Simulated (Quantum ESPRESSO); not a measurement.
# The valence band of TiS2 as photoemission sees it, part 10 of 22

Wanted: projected DOS of TiS2, weighted into photoemission and X-ray emission spectra, at several levels of theory.

Quantum ESPRESSO 7.5; DFT, PBE, plane waves, ultrasoft GBRV pseudopotentials, scalar-relativistic (the session's first sound run).

So far. Step 9 (With a Hubbard U: bands): The path shows an indirect gap of 0.53 eV (valence top at Γ, conduction bottom at L). The least direct gap is 0.99 eV. Step 10 (With PBEsol: self-consistent run): The run ends at a pressure of -3.58 GPa, with forces up to 0.29 eV/Å.

The database entry behind the starting cell is an old determination (1949), so it need not match the best structure at ambient conditions.

### 11. With PBEsol: levels for the DOS

Level of this step: DFT, PBEsol, plane waves, ultrasoft GBRV pseudopotentials, scalar-relativistic (Quantum ESPRESSO).

The levels for the density of states are solved on the fixed potential, without another SCF cycle.

The input, nscf.in:

```
&control
  calculation = 'nscf'
  prefix = 'pes'
  outdir = './tmp'
  pseudo_dir = './pp'
  verbosity = 'high'
/
&system
  ibrav = 0
  nat = 3
  ntyp = 2
  ecutwfc = 40.0
  ecutrho = 200.0
  occupations = 'smearing'
  nbnd = 22
  smearing = 'fd'
  degauss = 0.00147
/
&electrons
  conv_thr = 1.8e-08
  mixing_beta = 0.5
  electron_maxstep = 120
  diago_full_acc = .true.
/
ATOMIC_SPECIES
Ti 47.8670 ti_pbesol_v1.4.uspp.F.UPF
S 32.0600 s_pbesol_v1.4.uspp.F.UPF
CELL_PARAMETERS angstrom
 3.412000000 0.000000000 0.000000000
 -1.706000000 2.954878678 0.000000000
 0.000000000 0.000000000 5.695000000
ATOMIC_POSITIONS crystal
Ti 0.000000000 0.000000000 0.000000000
S 0.666666667 0.333333333 0.750000000
S 0.333333333 0.666666667 0.250000000
K_POINTS automatic
12 12 8 0 0 0
```

Launch:

```console
$ OMP_NUM_THREADS=1 mpirun -n 4 pw.x -nk 4 -in nscf.in > nscf.out
```

What it wrote:

```text
[banner, memory and clock lines left out]
Program PWSCF v.7.5 starts

          URL

     Atomic positions and unit cell read from directory:
     ./tmp/pes.save/

     Message from routine setup:
     using ibrav=0 with symmetry is DISCOURAGED, use correct ibrav instead

     G-vector sticks info

     bravais-lattice index     =            0
     lattice parameter (alat)  =       6.4477  a.u.
     unit-cell volume          =     387.4708 (a.u.)^3
     number of atoms/cell      =            3
     number of atomic types    =            2
     number of electrons       =        24.00
     number of Kohn-Sham states=           22
     kinetic-energy cutoff     =      40.0000  Ry
     charge density cutoff     =     200.0000  Ry
     Exchange-correlation= SLA  PW   PSX  PSC
                           (   1   4  10   8   0   0   0)

     celldm(1)=   6.447746  celldm(2)=   0.000000  celldm(3)=   0.000000
     celldm(4)=   0.000000  celldm(5)=   0.000000  celldm(6)=   0.000000

     crystal axes: (cart. coord. in units of alat)
               a(1) = (   1.000000   0.000000   0.000000 )
               a(2) = (  -0.500000   0.866025   0.000000 )
               a(3) = (   0.000000   0.000000   1.669109 )

     reciprocal axes: (cart. coord. in units 2 pi/alat)
               b(1) = (  1.000000  0.577350 -0.000000 )
               b(2) = (  0.000000  1.154701  0.000000 )
               b(3) = (  0.000000 -0.000000  0.599122 )

     PseudoPot. # 1 for Ti read from file:
     ./pp/ti_pbesol_v1.4.uspp.F.UPF
     Pseudo is Ultrasoft + core correction, Zval = 12.0
     Generated by new atomic code, or converted to UPF format
     Using radial grid of  851 points,  6 beta functions with:
                l(1) =   0
                l(2) =   0
                l(3) =   1
                l(4) =   1
                l(5) =   2
                l(6) =   2
     Q(r) pseudized with  6 coefficients,  rinner =    1.000   1.000   1.000
                                                       1.000   1.000

     PseudoPot. # 2 for S  read from file:
     ./pp/s_pbesol_v1.4.uspp.F.UPF
     Pseudo is Ultrasoft + core correction, Zval =  6.0
     Generated by new atomic code, or converted to UPF format
     Using radial grid of  907 points,  6 beta functions with:
                l(1) =   0
                l(2) =   0
                l(3) =   1
                l(4) =   1
                l(5) =   2
                l(6) =   2
     Q(r) pseudized with  8 coefficients,  rinner =    1.300   1.300   1.300
                                                       1.300   1.300

     atomic species   valence    mass     pseudopotential
     Ti               12.00    47.86700     Ti( 1.00)
     S                 6.00    32.06000     S ( 1.00)

     12 Sym. Ops., with inversion, found

                                    s                        frac. trans.

      isym =  1     identity

 cryst.   s( 1) = (     1          0          0      )
                  (     0          1          0      )
                  (     0          0          1      )

 cart.    s( 1) = (  1.0000000  0.0000000  0.0000000 )
                  (  0.0000000  1.0000000  0.0000000 )
                  (  0.0000000  0.0000000  1.0000000 )

      isym =  2     180 deg rotation - cart. axis [1,0,0]

 cryst.   s( 2) = (     1          0          0      )
                  (    -1         -1          0      )
                  (     0          0         -1      )

 cart.    s( 2) = (  1.0000000  0.0000000  0.0000000 )
                  (  0.0000000 -1.0000000  0.0000000 )
                  (  0.0000000  0.0000000 -1.0000000 )

      isym =  3     120 deg rotation - cryst. axis [0,0,1]

 cryst.   s( 3) = (     0          1          0      )
                  (    -1         -1          0      )
                  (     0          0          1      )

 cart.    s( 3) = ( -0.5000000 -0.8660254  0.0000000 )
                  (  0.8660254 -0.5000000  0.0000000 )
                  (  0.0000000  0.0000000  1.0000000 )

      isym =  4     120 deg rotation - cryst. axis [0,0,-1]

 cryst.   s( 4) = (    -1         -1          0      )
                  (     1          0          0      )
                  (     0          0          1      )

 cart.    s( 4) = ( -0.5000000  0.8660254  0.0000000 )
                  ( -0.8660254 -0.5000000  0.0000000 )
                  (  0.0000000  0.0000000  1.0000000 )

      isym =  5     180 deg rotation - cryst. axis [0,1,0]

 cryst.   s( 5) = (    -1         -1          0      )
[...]
cart.    s( 5) = ( -0.5000000 -0.8660254  0.0000000 )
[...]
isym =  6     180 deg rotation - cryst. axis [1,1,0]

 cryst.   s( 6) = (     0          1          0      )
[...]
cart.    s( 6) = ( -0.5000000  0.8660254  0.0000000 )
[...]
isym =  7     inversion

 cryst.   s( 7) = (    -1          0          0      )
[...]
cart.    s( 7) = ( -1.0000000  0.0000000  0.0000000 )
[...]
isym =  8     inv. 180 deg rotation - cart. axis [1,0,0]

 cryst.   s( 8) = (    -1          0          0      )
[...]
cart.    s( 8) = ( -1.0000000  0.0000000  0.0000000 )
[...]
isym =  9     inv. 120 deg rotation - cryst. axis [0,0,1]

 cryst.   s( 9) = (     0         -1          0      )
[...]
cart.    s( 9) = (  0.5000000  0.8660254  0.0000000 )
[...]
isym = 10     inv. 120 deg rotation - cryst. axis [0,0,-1]

 cryst.   s(10) = (     1          1          0      )
[...]
cart.    s(10) = (  0.5000000 -0.8660254  0.0000000 )
[...]
isym = 11     inv. 180 deg rotation - cryst. axis [0,1,0]

 cryst.   s(11) = (     1          1          0      )
                  (     0         -1          0      )
                  (     0          0          1      )

 cart.    s(11) = (  0.5000000  0.8660254  0.0000000 )
                  (  0.8660254 -0.5000000  0.0000000 )
                  (  0.0000000  0.0000000  1.0000000 )

      isym = 12     inv. 180 deg rotation - cryst. axis [1,1,0]

 cryst.   s(12) = (     0         -1          0      )
                  (    -1          0          0      )
                  (     0          0          1      )

 cart.    s(12) = (  0.5000000 -0.8660254  0.0000000 )
                  ( -0.8660254 -0.5000000  0.0000000 )
                  (  0.0000000  0.0000000  1.0000000 )

   Cartesian axes

     site n.     atom                  positions (alat units)
         1        Ti     tau(   1) = (   0.0000000   0.0000000   0.0000000  )
[...]
11.1659  14.2817  15.5102  16.8738  17.6326  18.3285

     occupation numbers
[...]
0.0000   0.0000   0.0000   0.0000   0.0000   0.0000

          k = 0.0000 0.0962 0.2247 (  1664 PWs)   bands (ev):

[...]
occupation numbers
[...]
k = 0.0000 0.0962-0.2996 (  1660 PWs)   bands (ev):

[...]
occupation numbers
[...]
k = 0.0000 0.1925 0.0000 (  1669 PWs)   bands (ev):

[...]
occupation numbers
[...]
k = 0.0000 0.1925 0.0749 (  1668 PWs)   bands (ev):

[...]
occupation numbers
[...]
k = 0.0000 0.1925 0.1498 (  1662 PWs)   bands (ev):

[...]
occupation numbers
[...]
k = 0.0000 0.1925 0.2247 (  1666 PWs)   bands (ev):

[...]
occupation numbers
[...]
k = 0.0000 0.1925-0.2996 (  1664 PWs)   bands (ev):

[...]
occupation numbers
[...]
k = 0.0000 0.2887 0.0000 (  1661 PWs)   bands (ev):

[...]
occupation numbers
[...]
k = 0.0000 0.2887 0.0749 (  1664 PWs)   bands (ev):

[...]
k = 0.0000 0.2887 0.1498 (  1672 PWs)   bands (ev):

[...]
k = 0.0000 0.2887 0.2247 (  1662 PWs)   bands (ev):

[...]
k = 0.0000 0.2887-0.2996 (  1656 PWs)   bands (ev):

[...]
k = 0.0000 0.3849-0.2996 (  1664 PWs)   bands (ev):

[...]
k = 0.0000 0.4811-0.2996 (  1660 PWs)   bands (ev):

[...]
k = 0.0000-0.5774 0.0000 (  1638 PWs)   bands (ev):

[...]
k = 0.0000-0.5774 0.0749 (  1632 PWs)   bands (ev):

[...]
k = 0.0000-0.5774 0.1498 (  1640 PWs)   bands (ev):

[...]
k = 0.0000-0.5774 0.2247 (  1660 PWs)   bands (ev):

[...]
k = 0.0000-0.5774-0.2996 (  1652 PWs)   bands (ev):

[...]
k = 0.0833 0.1443-0.2996 (  1664 PWs)   bands (ev):

[...]
k = 0.0833 0.2406-0.2996 (  1666 PWs)   bands (ev):

[...]
k = 0.0833 0.3368-0.2996 (  1664 PWs)   bands (ev):

[...]
k = 0.0833 0.4330-0.2996 (  1660 PWs)   bands (ev):

[...]
k = 0.0833 0.5292-0.2996 (  1652 PWs)   bands (ev):

[...]
k = 0.1667 0.2887-0.2996 (  1654 PWs)   bands (ev):

[...]
k = 0.1667 0.3849-0.2996 (  1658 PWs)   bands (ev):

[...]
k = 0.1667 0.4811-0.2996 (  1652 PWs)   bands (ev):

[...]
k = 0.1667 0.5774-0.2996 (  1642 PWs)   bands (ev):

[...]
k = 0.2500 0.4330-0.2996 (  1642 PWs)   bands (ev):

[...]
k = 0.2500 0.5292 0.0000 (  1651 PWs)   bands (ev):

[...]
k = 0.2500 0.5292 0.0749 (  1648 PWs)   bands (ev):

[...]
k = 0.2500 0.5292 0.1498 (  1649 PWs)   bands (ev):

[...]
k = 0.2500 0.5292 0.2247 (  1654 PWs)   bands (ev):

[...]
k = 0.3333 0.5774 0.0000 (  1668 PWs)   bands (ev):

[...]
k = 0.3333 0.5774 0.0749 (  1659 PWs)   bands (ev):

[...]
k = 0.3333 0.5774 0.1498 (  1653 PWs)   bands (ev):

[...]
k = 0.3333 0.5774 0.2247 (  1650 PWs)   bands (ev):

[...]
k = 0.0000 0.2887-0.1498 (  1672 PWs)   bands (ev):

[...]
k = 0.0000 0.2887-0.2247 (  1662 PWs)   bands (ev):

[...]
k = 0.0000 0.3849-0.0749 (  1659 PWs)   bands (ev):

[...]
k = 0.0000 0.3849-0.1498 (  1655 PWs)   bands (ev):

[...]
k = 0.0000 0.3849-0.2247 (  1655 PWs)   bands (ev):

[...]
k = 0.0000 0.4811-0.0749 (  1645 PWs)   bands (ev):

[...]
k = 0.0000 0.4811-0.1498 (  1653 PWs)   bands (ev):

[...]
k = 0.0000 0.4811-0.2247 (  1652 PWs)   bands (ev):

[...]
k =-0.0833 0.2406-0.0749 (  1669 PWs)   bands (ev):

[...]
k =-0.0833 0.2406-0.1498 (  1668 PWs)   bands (ev):

[...]
k =-0.0833 0.2406-0.2247 (  1663 PWs)   bands (ev):

[...]
k =-0.0833 0.3368-0.0749 (  1656 PWs)   bands (ev):

[...]
k =-0.0833 0.3368-0.1498 (  1662 PWs)   bands (ev):

[...]
k =-0.0833 0.3368-0.2247 (  1663 PWs)   bands (ev):

[...]
k =-0.0833 0.4330-0.0749 (  1645 PWs)   bands (ev):

[...]
k =-0.0833 0.4330-0.1498 (  1649 PWs)   bands (ev):

[...]
k =-0.0833 0.4330-0.2247 (  1651 PWs)   bands (ev):

[...]
k =-0.0833 0.5292-0.0749 (  1641 PWs)   bands (ev):

[...]
k =-0.0833 0.5292-0.1498 (  1650 PWs)   bands (ev):

[...]
k =-0.0833 0.5292-0.2247 (  1649 PWs)   bands (ev):

[...]
k =-0.1667 0.3849-0.0749 (  1657 PWs)   bands (ev):

[...]
k =-0.1667 0.3849-0.1498 (  1651 PWs)   bands (ev):

[...]
occupation numbers
[...]
k =-0.1667 0.3849-0.2247 (  1649 PWs)   bands (ev):

[...]
occupation numbers
[...]
k =-0.1667 0.4811-0.0749 (  1649 PWs)   bands (ev):

[...]
occupation numbers
[...]
k =-0.1667 0.4811-0.1498 (  1643 PWs)   bands (ev):

[...]
occupation numbers
[...]
k =-0.1667 0.4811-0.2247 (  1646 PWs)   bands (ev):

[...]
11.8114  14.2956  15.7628  16.3474  17.1225  17.3296

     occupation numbers
[...]
0.0000   0.0000   0.0000   0.0000   0.0000   0.0000

          k =-0.2500 0.5292-0.0749 (  1648 PWs)   bands (ev):

[...]
11.1596  14.4638  16.3779  17.0528  17.5272  18.0704

     occupation numbers
[...]
0.0000   0.0000   0.0000   0.0000   0.0000   0.0000

          k =-0.2500 0.5292-0.1498 (  1649 PWs)   bands (ev):

   -49.6436 -26.0531 -26.0150 -25.9636  -4.1717  -4.1271   3.0890   3.4728
     4.1519   4.9434   5.3572   5.4838   8.8034   9.2201   9.4325  10.7755
    11.4140  14.7592  15.9589  16.6314  17.2007  18.0185

     occupation numbers
     1.0000   1.0000   1.0000   1.0000   1.0000   1.0000   1.0000   1.0000
     1.0000   1.0000   1.0000   1.0000   0.0000   0.0000   0.0000   0.0000
     0.0000   0.0000   0.0000   0.0000   0.0000   0.0000

          k =-0.2500 0.5292-0.2247 (  1654 PWs)   bands (ev):

   -49.6436 -26.0531 -26.0150 -25.9636  -4.1806  -4.1139   3.0593   3.3476
     4.2507   4.8086   5.4885   5.6188   8.7406   9.1537   9.3770  10.9305
    11.6409  14.8231  15.7899  16.3007  17.1446  17.9144

     occupation numbers
     1.0000   1.0000   1.0000   1.0000   1.0000   1.0000   1.0000   1.0000
     1.0000   1.0000   1.0000   1.0000   0.0000   0.0000   0.0000   0.0000
     0.0000   0.0000   0.0000   0.0000   0.0000   0.0000

     the Fermi energy is     7.7170 ev
     (compare with:     7.7224 eV, computed in scf)

     XML data file, pseudopotentials, collected wavefunctions

                                        0.00s GPU  (    1867 calls)
```

The job ended after 12 s (4 MPI ranks of Intel Xeon Platinum 8488C (Sapphire Rapids), shared host; 49 s of CPU time).

This step gave:

* Fermi energy: 7.717 eV

(Continued in part 11 of 22.)

[Logs are printed without paths, hosts, clocks, repeated set-up lines and the standing remarks that a program may print on its own settings, such as how far it seeks lower states.]

[Hosts, paths, dates, database ids (printed as entryN), source tags and the programs' standing remarks are cut or masked in the printed files.]

[Maps of the electrostatic potential energy from the unnamed code leave out the sawtooth potential of an applied field or a dipole correction, so their vacuum need not be flat; work functions include it.]

[Peak lists hold at most the 14 tallest peaks of each spectrum; further lines can be left out.]
